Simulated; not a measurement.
# Angle-resolved view of bilayer ZrBrN, part 4 of 4

Aim: the bands that angle-resolved photoemission would see on bilayer ZrBrN, and the vacuum level.

DFT, PBEsol, plane-wave PAW, default files, scalar-relativistic.

So far, gap on the k-mesh (eV): step 3 (relaxing the atoms) 1.49; step 4 (layer-resolved bands, DOS and potential) 1.49.

## (5) Before relaxation (continued)

Simulated valence spectra by photon energy, shown to 13 eV, since a deeper line would dwarf them at some energies; the 100 % can be that line's tail at the edge; this run's widths, added to any smearing of the DOS itself: Gaussian 0.15 eV, Lorentzian 0.1 eV plus 0.03 an eV of depth. Table of intensity by binding energy, zero at the valence-band maximum; values in % of the maximum within 13 eV:

```
binding energy (eV)  21.2 eV  60 eV  1486.7 eV  2150 eV  8047.8 eV
               -1.0    0.896   1.01       1.04     1.05       1.15
               -0.5     1.53   1.80       1.62     1.62       1.71
                0.0     8.62   12.4       6.95     6.90       7.04
                0.5     35.3   52.5       26.2     25.8       25.1
                1.0     57.8   61.4       58.1     57.9       57.4
                1.5     79.0   71.5       88.8     89.1       89.6
                2.0     75.6   64.1       85.4     85.2       85.3
                2.5     45.0   35.7       51.2     50.9       51.2
                3.0     79.5   71.1       78.1     75.9       74.0
                3.5     97.4   96.4       85.9     82.3       77.4
                4.0     64.9   64.5       54.6     51.8       48.2
                4.5     34.2   37.6       27.1     25.7       25.9
                5.0     12.8   13.8       10.3     9.79       9.77
                5.5     2.67   2.91       2.66     2.59       2.80
                6.0     1.36   1.56       1.64     1.63       1.90
                6.5    0.877   1.08       1.28     1.29       1.61
                7.0    0.625  0.861       1.12     1.15       1.52
                7.5    0.473  0.748       1.06     1.09       1.52
                8.0    0.372  0.701       1.06     1.10       1.59
                8.5    0.301  0.704       1.11     1.16       1.73
                9.0    0.249  0.757       1.21     1.27       1.95
                9.5    0.210  0.876       1.39     1.46       2.27
               10.0    0.180   1.10       1.69     1.76       2.76
               10.5    0.156   1.54       2.21     2.27       3.52
               11.0    0.136   2.51       3.24     3.27       4.86
               11.5        -   5.38       5.98     5.81       7.77
               12.0        -   21.2       19.6     17.9       18.9
               12.5        -   55.0       49.5     45.0       46.5
```

Maxima picked by a test of local sharpness, so broad peaks and shoulders can be missing; peaks within 0.45 eV of a curve's cut are left out. Valence peaks, by row:

| photon energy (eV) | binding energy (eV) | height (% of the maximum within 13 eV) | main shell | its share (%) |
| --- | --- | --- | --- | --- |
| 21.2 | 3.612 | 100 | Zr 4d | 36.94 |
| 21.2 | 1.812 | 86.75 | Br 4p | 56.38 |
| 60 | 26.31 | 80.02 | Zr 4p | 93.39 |
| 60 | 14.06 | 21.86 | Br 4s | 82.38 |
| 60 | 12.46 | 55.99 | N 2s | 92.19 |
| 60 | 3.612 | 100 | N 2p | 81.55 |
| 60 | 1.812 | 70.94 | N 2p | 72.84 |
| 60 | 1.312 | 76.56 | N 2p | 81.39 |
| 60 | 0.7123 | 70.74 | N 2p | 88.33 |
| 1487 | 26.31 | 403 | Zr 4p | 99.53 |
| 1487 | 14.06 | 100.5 | Br 4s | 93.91 |
| 1487 | 12.46 | 49.96 | N 2s | 68.8 |
| 1487 | 3.562 | 86.81 | Br 4p | 65.83 |
| 1487 | 2.962 | 78.86 | Br 4p | 71.53 |
| 1487 | 1.762 | 100 | Br 4p | 85.38 |
| 2150 | 26.31 | 442.5 | Zr 4p | 99.6 |
| 2150 | 14.06 | 120.4 | Br 4s | 95.31 |
| 2150 | 12.46 | 45.26 | N 2s | 66.79 |
| 2150 | 3.562 | 83.04 | Br 4p | 71.35 |
| 2150 | 2.962 | 76.83 | Br 4p | 76.12 |
| 2150 | 1.762 | 100 | Br 4p | 88.44 |
| 8048 | 26.31 | 568.7 | Zr 4p | 99.65 |
| 8048 | 14.06 | 291.3 | Br 4s | 97.8 |
| 8048 | 12.61 | 47.65 | N 2s | 43.95 |
| 8048 | 3.562 | 77.88 | Br 4p | 80.52 |
| 8048 | 2.912 | 75.61 | Br 4p | 82.69 |
| 8048 | 1.762 | 100 | Br 4p | 93.47 |

The planar mean, electrostatic potential oscillates, so the rows of the table below give means over windows of 2.5 Å about each position, cut where the curve ends. Its maxima inside the range that stand out by 2 % of the span (Å: eV): 8.4: -0.455, 10.7: 1.18, 13.2: -0.523, 15.9: 6.01, 18.5: -0.523, 21.0: 1.18, 23.3: -0.455. Its minima: 7.5: -8.98, 9.7: -16.7, 11.9: -16.7, 14.1: -8.93, 17.6: -8.93, 19.8: -16.7, 22.0: -16.7, 24.2: -8.98.

From the valence-band maximum. Table of planar mean, electrostatic potential by z; means over each step:

z (Å), planar mean, electrostatic potential (eV) and a bar from the least value:
```
     1.25        6.3 ##############################
     3.75        6.2 ##############################
     6.25        2.4 ######################
     8.75       -8.2 
    11.25       -7.9 #
    13.75       -4.0 #########
    16.25        3.0 #######################
    18.75       -7.8 #
    21.25       -8.1 
    23.75       -4.8 #######
    26.25        5.8 #############################
    28.75        6.2 ##############################
    31.25        6.3 ##############################
```

Spectra as before, but with a recipe of its own (widths, and in some runs the light), which changes peak heights and what is resolved: Gaussian 0.15 eV, Lorentzian 0.1 eV plus 0.03 times the binding energy, unpolarised light, analyser at 54.7°, emission 0° from the normal, Fermi edge at 300 K; some photon energies differ too.

Levels are drawn here with a half width of 0.1 eV, so heights of A(k,E) don't compare between steps with other widths.

The two runs compared:

```csv
quantity,this run,base run,difference
"ionisation potential, upper face (eV)",6.2501,6.1584,0.0917
upper vacuum level less the lowest empty level (Kohn–Sham affinity) (eV),4.6831,4.6645,0.0186
gap on the k-mesh (eV),1.5670,1.4939,0.0731
```

One result that differs is the gap on the k-mesh, 1.57 eV against 1.49 eV.

## (6) Summary of results

```json
{"ionisation potential": "6.16 eV", "electron affinity (Kohn–Sham)": "4.66 eV", "Zr 4d centre of the filled part above −10 eV, from the plotted curve, layer 3": "-3.09 eV"}
```

In words: The valence top of bilayer ZrBrN lies 6.16 eV below the vacuum and the lowest empty level 4.66 eV. The gap on the path is indirect, from Γ to K. At 21.2 eV the valence spectrum has its highest listed peaks within 10.8 eV at 1.9 eV (Br 4p) and 3.7 eV (mixed, Br 4p leading). At 1486.7 eV the valence spectrum has its highest listed peaks within 13 eV at 1.9 eV (Br 4p), 3.7 eV (Br 4p) and 12.6 eV (N 2s), and the deeper Zr 4p line at 26.3 eV is higher still (without the spin–orbit splitting that a measurement shows). The shell named is the one with most of the intensity, cross sections included, not always the one with most states there. In the main run, from 1486.7 eV towards hard X-rays the Br 4s share grows by 10 points, as its cross section falls more slowly with photon energy than those of the shells it gains on. With the starting positions, the ionisation potential moves from 6.16 to 6.25 eV. The structure comes from a computed Materials Project entry, not from a measurement. The in-plane lattice is the parent's, not this functional's own, and band edges are sensitive to such strain. The affinity uses the Kohn–Sham gap, which is too small, so the true affinity is lower and the true ionisation potential usually higher.

Wall times in the study that this comes from, which may hold more runs than are used here (ZrBrN, cutoff 420 eV), all on 4 threads of Intel Xeon Platinum 8488C (Sapphire Rapids), shared host:

| run | level | atoms | k-mesh | runs | wall time |
| --- | --- | --- | --- | --- | --- |
| SCF | PBEsol | 6 | 8×8×8 | 1 | 3.2 s |
| relaxation of atoms | PBEsol+D3(BJ) | 12 | 6×6×1 | 1 | 12 s |
| SCF, states at listed k-points, fields at the nuclei and DOS | PBEsol | 12 | 12×12×1 | 2 | 14 s each |

[Logs are printed without paths, hosts, clocks, repeated set-up lines and the standing remarks that a program may print on its own settings, such as how far it seeks lower states.]

[Hosts, paths, dates, database ids (printed as entryN), source tags and the programs' standing remarks are cut or masked in the printed files.]

[Maps of the electrostatic potential energy from the program leave out the sawtooth potential of an applied field or a dipole correction, so their vacuum need not be flat; work functions include it.]
